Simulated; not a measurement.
# AcClO: band edges against volume, part 3 of 4

How does the volume move the gap of AcClO?

DFT LDA, scalar-relativistic, plane waves, PAW.

So far, gap (eV): step 3 (curvature at the band edges) 4.31; step 6 (V/V0 1.05) 4.48.

The database entry behind the starting cell is an old determination (1949), so it need not match the best structure at ambient conditions.

## Step 9: Effective masses, V/V0 1.025

input.yaml reads:

```yaml
crystal:
  lattice:
    - [4.2496135878, 0.0, 0.0]
    - [0.0, 4.2496135878, 0.0]
    - [0.0, 0.0, 7.2583198002]
  atoms:
    - { symbol: Ac, position: [0.0, 0.5, 0.1733594921] }
    - { symbol: Ac, position: [0.5, 0.0, 0.8266405079] }
    - { symbol: Cl, position: [0.0, 0.5, 0.6359034607] }
    - { symbol: Cl, position: [0.5, 0.0, 0.3640965393] }
    - { symbol: O, position: [0.0, 0.0, 0.0] }
    - { symbol: O, position: [0.5, 0.5, 0.0] }
kpoints:
  mp_grid: { grid: [6, 6, 4] }
hamiltonian:
  xc: lda
scf:
  occupations: { method: gaussian, width: 0.01 }
  n_extra_bands: 12
output:
  eigenvalues: true
  eigenstates:
    kpoints:
      - [0.0, 0.0, 0.0]
      - [0.005410776, 0.0, 0.0]
      - [0.0, 0.005410776, 0.0]
      - [0.0, 0.0, 0.00924158]
      - [0.003825996, 0.003825996, 0.0]
      - [0.003825996, -0.003825996, 0.0]
      - [0.003825996, 0.0, 0.006534784]
      - [0.003825996, 0.0, -0.006534784]
      [... 151 more points cut here ...]
checkpoint:
  read: start.run
  write: ck
  compress: false
  write_wavefunctions: false
  write_every: 100000
```

Started as:

```sh
$ dft run input.yaml --threads 4 --pin off --max-ram 9216MiB --backend cpu --events-out ev --progress --plain --runs-dir out
```

Numbers of over 12 decimals in the logs are rounded to 6 here.

Output:

```text
[...]
Crystal: 6 atoms, lattice volume = 131.080 Å³
Basis set: ecut = 590 eV, 4281 PW (Γ)
Bands: 46, of which v1, the nominal top of the filled ones, is band 34 counted from 1 (33 counted from 0)
Symmetry: 16 space group operations
[...]
k-points: 30 of 144
[...]
--- Band table (eV; the first three rows and the last of 30) ---
  k-point 0: bands = [... 30 lower, 7.2989, 8.0171, 8.3866, 8.3866, 12.7874, 13.0817, 13.9300, 14.4566, ... 8 higher]
  k-point 1: bands = [... 30 lower, 7.4288, 7.7761, 8.3279, 8.3279, 13.0032, 13.4780, 14.3020, 14.4369, ... 8 higher]
  k-point 2: bands = [... 30 lower, 7.5504, 7.5504, 8.2535, 8.2535, 13.4756, 13.7158, 14.1683, 14.5351, ... 8 higher]
  k-point 29: bands = [... 30 lower, 7.8475, 7.8475, 8.1970, 8.1970, 14.9073, 14.9073, 14.9352, 14.9352, ... 8 higher]
[key lines of the parts left out:]
SCF converged after 2 iterations
Free energy (F): -34565.334668 eV
Fermi energy:    10.586996 eV
```

Run time: 5.9 s. Hardware: 4 threads of AMD EPYC 9R45, shared host; peak memory 1.2 GiB.

Principal masses from central differences at 0.008 and 0.03 1/Å; none where several bands meet, where no mass tensor could be fitted or where the gap at the point is too small for a parabola. Band extrema:

```
      band     point      k1      k2  k3  valleys in the zone  degeneracy  E - E_VBM (eV)  direct gap there (eV)  m1 (m_e)  m2 (m_e)  m3 (m_e)  DOS mass of one valley (m_e)  conductivity mass (m_e)  non-parabolicity (1/eV)
conduction         Γ       0       0   0                    1           1           4.397                  4.401     0.464     0.464     0.801                         0.556                     0.54                        -
   valence  Γ-M 0.48  0.2402  0.2402   0                    4           1               0                  5.745     0.622      8.69      9.05                          3.66                     1.64                        -
   valence         Γ       0       0   0                    1           2         -0.0043                  4.401         -         -         -                             -                        -                        -
```

At V/V0 = 1.025 the gap is 4.40 eV, from Γ–M at 0.48 to Γ, against 4.48 eV (Γ–M at 0.48 to Γ) at 1.05.

## Step 10: Another volume, V/V0 0.975

The next volume of the series.

The cell differs from the one that the last finished run ended in (a 4.250 → 4.214 Å, b 4.250 → 4.214 Å, c 7.258 → 7.021 Å).

input.yaml reads:

```yaml
crystal:
  lattice:
    - [4.2142840257, 0.0, 0.0]
    - [0.0, 4.2142840257, 0.0]
    - [0.0, 0.0, 7.0205013887]
  atoms:
    - { symbol: Ac, position: [0.0, 0.5, 0.1761645977] }
    - { symbol: Ac, position: [0.5, 0.0, 0.8238354023] }
    - { symbol: Cl, position: [0.0, 0.5, 0.6330509267] }
    - { symbol: Cl, position: [0.5, 0.0, 0.3669490733] }
    - { symbol: O, position: [0.0, 0.0, 0.0] }
    - { symbol: O, position: [0.5, 0.5, 0.0] }
kpoints:
  mp_grid: { grid: [6, 6, 4] }
hamiltonian:
  xc: lda
scf:
  occupations: { method: gaussian, width: 0.02 }
output:
  forces: true
  stress: true
  eigenvalues: true
relax:
  adjacent_minimum: "off"
  f_tol: 0.001
  max_steps: 60
  cell: { stress_tol: 0.02, fix: [volume] }
```

Output:

```text
[...]
Crystal: 6 atoms, lattice volume = 124.685 Å³
Basis set: ecut = 590 eV, 4071 PW (Γ)
Bands: 41, of which v1, the nominal top of the filled ones, is band 34 counted from 1 (33 counted from 0)
Symmetry: 16 space group operations
[...]
k-points: 30 of 144
[...]
cell:  # Å, volume = 124.6854 Å³
    - [4.204607, 0, 0.0]
    - [0, 4.204607, 0.0]
    - [0.0, 0.0, 7.052853]
  atoms:
    - { symbol: Ac, position: [0, 0.5, 0.178553] }
    - { symbol: Ac, position: [0.5, 0, 0.821447] }
    - { symbol: Cl, position: [0, 0.5, 0.632067] }
    - { symbol: Cl, position: [0.5, 0, 0.367933] }
    - { symbol: O, position: [0, 0, 0] }
    - { symbol: O, position: [0.5, 0.5, 0] }
[key lines of the parts left out:]
SCF converged after 6 iterations
Free energy (F): -34565.485753 eV
Fermi energy:    11.260220 eV
P = ⅓ Tr σ = -2.2513 GPa (-22.513 kbar)
```

Elapsed: 9.6 s, on 4 threads; peak memory 0.89 GiB; 36 s of CPU time.

The steps of the relaxation:

```
step  energy less that of the first step (eV)  largest force component (eV/Å)  pressure (GPa)  volume (Å³)
   1                                   0.0000                          0.3097           -1.77       124.69
   2                                   0.0284                          0.8016           -3.47       124.69
   3                                  -0.0058                          0.0072           -2.26       124.69
   4                                  -0.0059                          0.0046           -2.27       124.69
   5                                  -0.0059                          0.0005           -2.25       124.69
  6*                                  -0.0059                          0.0005           -2.25       124.69
```

Relaxation steps marked * repeat the geometry before them on a plane-wave basis chosen anew for their cell, so energy and pressure can jump there. Relaxation step 2 was tried and not accepted.

The run keeps the 16 symmetry operations that it works with, so distortions that break them were not tested.

```
conventional cell, symmetrised  before  after  change
                         a (Å)   4.214  4.205  -0.2 %
                         b (Å)   4.214  4.205  -0.2 %
                         c (Å)   7.021  7.053  +0.5 %
              volume (Å³/atom)   20.78  20.78  +0.0 %
```

The atoms that moved most (Å, as changes of fractional coordinates times the final cell):

```
atom     dx     dy      dz  length
 Ac1  0.000  0.000   0.017   0.017
 Ac2  0.000  0.000  -0.017   0.017
 Cl3  0.000  0.000  -0.007   0.007
 Cl4  0.000  0.000   0.007   0.007
```

Final coordinates:

```xyz
6
Lattice="4.2046 0.0000 0.0000 0.0000 4.2046 0.0000 0.0000 0.0000 7.0529" Properties=species:S:1:pos:R:3 pbc="T T T"
Ac    0.0000    2.1023    1.2593
Ac    2.1023    0.0000    5.7935
Cl    0.0000    2.1023    4.4579
Cl    2.1023    0.0000    2.5950
O     0.0000    0.0000    0.0000
O     2.1023    2.1023    0.0000
```

The relaxation ends with a largest force component of 5.1e-4 eV/Å.

## Step 11: Bands over the whole zone, V/V0 0.975

input.yaml reads:

```yaml
crystal:
  lattice:
    - [4.2046073357, 0.0, 0.0]
    - [0.0, 4.2046073357, 0.0]
    - [0.0, 0.0, 7.0528532281]
  atoms:
    - { symbol: Ac, position: [0.0, 0.5, 0.1785533142] }
    - { symbol: Ac, position: [0.5, 0.0, 0.8214466858] }
    - { symbol: Cl, position: [0.0, 0.5, 0.6320672851] }
    - { symbol: Cl, position: [0.5, 0.0, 0.3679327149] }
    - { symbol: O, position: [0.0, 0.0, 0.0] }
    - { symbol: O, position: [0.5, 0.5, 0.0] }
kpoints:
  mp_grid: { grid: [6, 6, 4] }
  band_path:
    path:
      - [[0.0, 0.0, 0.0], [0.0, 0.5, 0.0], [0.5, 0.5, 0.0], [0.0, 0.0, 0.0], [0.0, 0.0, 0.5], [0.0, 0.5, 0.5], [0.5, 0.5, 0.5], [0.0, 0.0, 0.5]]
      - [[0.0, 0.5, 0.0], [0.0, 0.5, 0.5]]
      - [[0.5, 0.5, 0.0], [0.5, 0.5, 0.5]]
    npoints: 8
hamiltonian:
  xc: lda
scf:
  occupations: { method: gaussian, width: 0.01 }
  n_extra_bands: 12
output:
  eigenvalues: true
  boltztrap: { nscf_kmesh: [8, 8, 6] }
checkpoint:
  read: start.run
  write: ck
  compress: false
  write_wavefunctions: false
  write_every: 100000
```

Output:

```text
[...]
Crystal: 6 atoms, lattice volume = 124.685 Å³
Basis set: ecut = 590 eV, 4055 PW (Γ)
Bands: 46, of which v1, the nominal top of the filled ones, is band 34 counted from 1 (33 counted from 0)
Symmetry: 16 space group operations
[...]
k-points: 30 of 144
[...]
--- Band table (eV; the first three rows and the last of 30) ---
  k-point 0: bands = [... 30 lower, 8.0539, 8.7112, 9.1562, 9.1562, 13.3550, 14.0863, 14.8730, 15.2849, ... 8 higher]
  k-point 1: bands = [... 30 lower, 8.1312, 8.4662, 9.1016, 9.1016, 13.6011, 14.4401, 15.0387, 15.3390, ... 8 higher]
  k-point 2: bands = [... 30 lower, 8.2258, 8.2258, 9.0326, 9.0326, 14.2291, 14.2791, 15.0928, 15.4069, ... 8 higher]
  k-point 29: bands = [... 30 lower, 8.6685, 8.6685, 8.9837, 8.9837, 15.7645, 15.7645, 15.8905, 15.8905, ... 8 higher]
[key lines of the parts left out:]
SCF converged after 2 iterations
Free energy (F): -34565.485753 eV
Fermi energy:    11.260172 eV
```

It took 4.5 s on 4 threads; peak memory 0.86 GiB; 17 s of CPU time.

## Step 12: Effective masses, V/V0 0.975

input.yaml, the sections that differ from step 11:

```yaml
kpoints:
  mp_grid: { grid: [6, 6, 4] }
output:
  eigenvalues: true
  eigenstates:
    kpoints:
      - [0.0, 0.0, 0.0]
      - [0.005353472, 0.0, 0.0]
      - [0.0, 0.005353472, 0.0]
      - [0.0, 0.0, 0.008979972]
      - [0.003785477, 0.003785477, 0.0]
      - [0.003785477, -0.003785477, 0.0]
      - [0.003785477, 0.0, 0.006349799]
      - [0.003785477, 0.0, -0.006349799]
      [... 151 more points cut here ...]
# crystal, hamiltonian, scf, checkpoint: as in step 11
```

Output:

```text
[...]
Crystal: 6 atoms, lattice volume = 124.685 Å³
Basis set: ecut = 590 eV, 4055 PW (Γ)
Bands: 46, of which v1, the nominal top of the filled ones, is band 34 counted from 1 (33 counted from 0)
Symmetry: 16 space group operations
[...]
k-points: 30 of 144
[...]
--- Band table (eV; the first three rows and the last of 30) ---
  k-point 0: bands = [... 30 lower, 8.0539, 8.7112, 9.1562, 9.1562, 13.3550, 14.0863, 14.8730, 15.2849, ... 8 higher]
  k-point 1: bands = [... 30 lower, 8.1312, 8.4662, 9.1016, 9.1016, 13.6011, 14.4401, 15.0387, 15.3390, ... 8 higher]
  k-point 2: bands = [... 30 lower, 8.2258, 8.2258, 9.0326, 9.0326, 14.2291, 14.2791, 15.0928, 15.4069, ... 8 higher]
  k-point 29: bands = [... 30 lower, 8.6685, 8.6685, 8.9837, 8.9837, 15.7645, 15.7645, 15.8905, 15.8905, ... 8 higher]
[key lines of the parts left out:]
SCF converged after 2 iterations
Free energy (F): -34565.485753 eV
Fermi energy:    11.260172 eV
```

Elapsed: 5.6 s, on 4 threads; peak memory 1.2 GiB.

Principal masses from central differences at 0.008 and 0.03 1/Å; none where several bands meet, where no mass tensor could be fitted or where the gap at the point is too small for a parabola. Band extrema:

```
      band          point      k1      k2    k3  valleys in the zone  degeneracy  E - E_VBM (eV)  direct gap there (eV)  m1 (m_e)  m2 (m_e)  m3 (m_e)  DOS mass of one valley (m_e)  conductivity mass (m_e)  non-parabolicity (1/eV)
conduction              Γ       0       0     0                    1           1           4.165                  4.199     0.444     0.444     0.746                         0.527                    0.513                        -
   valence  (0,0.23,-0.5)       0  0.2291  -0.5                    4           1               0                  5.407      1.08      1.52      2.81                          1.67                     1.55                        -
   valence       Γ-M 0.51  0.2531  0.2531     0                    4           1         -0.0141                  5.864     0.591      6.23      15.8                          3.88                     1.57                        -
```

At V/V0 = 0.975 the gap is 4.17 eV, from k = (0, 0.23, -0.5) to Γ, against 4.40 eV (Γ–M at 0.48 to Γ) at 1.025.

## Step 13: Another volume, V/V0 0.95

The next volume of the series.

The cell differs from the one that the last finished run ended in (a 4.205 → 4.178 Å, b 4.205 → 4.178 Å, c 7.053 → 6.960 Å).

input.yaml reads:

```yaml
crystal:
  lattice:
    - [4.1779521831, 0.0, 0.0]
    - [0.0, 4.1779521831, 0.0]
    - [0.0, 0.0, 6.9599768132]
  atoms:
    - { symbol: Ac, position: [0.0, 0.5, 0.1761645977] }
    - { symbol: Ac, position: [0.5, 0.0, 0.8238354023] }
    - { symbol: Cl, position: [0.0, 0.5, 0.6330509267] }
    - { symbol: Cl, position: [0.5, 0.0, 0.3669490733] }
    - { symbol: O, position: [0.0, 0.0, 0.0] }
    - { symbol: O, position: [0.5, 0.5, 0.0] }
kpoints:
  mp_grid: { grid: [6, 6, 4] }
hamiltonian:
  xc: lda
scf:
  occupations: { method: gaussian, width: 0.02 }
output:
  forces: true
  stress: true
  eigenvalues: true
relax:
  adjacent_minimum: "off"
  f_tol: 0.001
  max_steps: 60
  cell: { stress_tol: 0.02, fix: [volume] }
```

Output:

```text
[...]
Crystal: 6 atoms, lattice volume = 121.488 Å³
Basis set: ecut = 590 eV, 3959 PW (Γ)
Bands: 41, of which v1, the nominal top of the filled ones, is band 34 counted from 1 (33 counted from 0)
Symmetry: 16 space group operations
[...]
k-points: 30 of 144
[...]
cell:  # Å, volume = 121.4884 Å³
    - [4.174183, 0, 0.0]
    - [0, 4.174183, 0.0]
    - [0.0, 0.0, 6.972550]
  atoms:
    - { symbol: Ac, position: [0, 0.5, 0.180859] }
    - { symbol: Ac, position: [0.5, 0, 0.819141] }
    - { symbol: Cl, position: [0, 0.5, 0.631550] }
    - { symbol: Cl, position: [0.5, 0, 0.368450] }
    - { symbol: O, position: [0, 0, 0] }
    - { symbol: O, position: [0.5, 0.5, 0] }
[key lines of the parts left out:]
SCF converged after 4 iterations
Free energy (F): -34565.511862 eV
Fermi energy:    11.620866 eV
P = ⅓ Tr σ = -0.3120 GPa (-3.120 kbar)
```

Run time: 12 s. Hardware: 4 threads; peak memory 0.87 GiB.

(Continued in part 4 of 4.)

[Launcher and loader lines and one remark on files are left out of these logs.]

[Logs are printed without paths, hosts, clocks, repeated set-up lines and the standing remarks that a program may print on its own settings, such as how far it seeks lower states.]

[Hosts, paths, dates, database ids (printed as entryN), source tags and the programs' standing remarks are cut or masked in the printed files.]
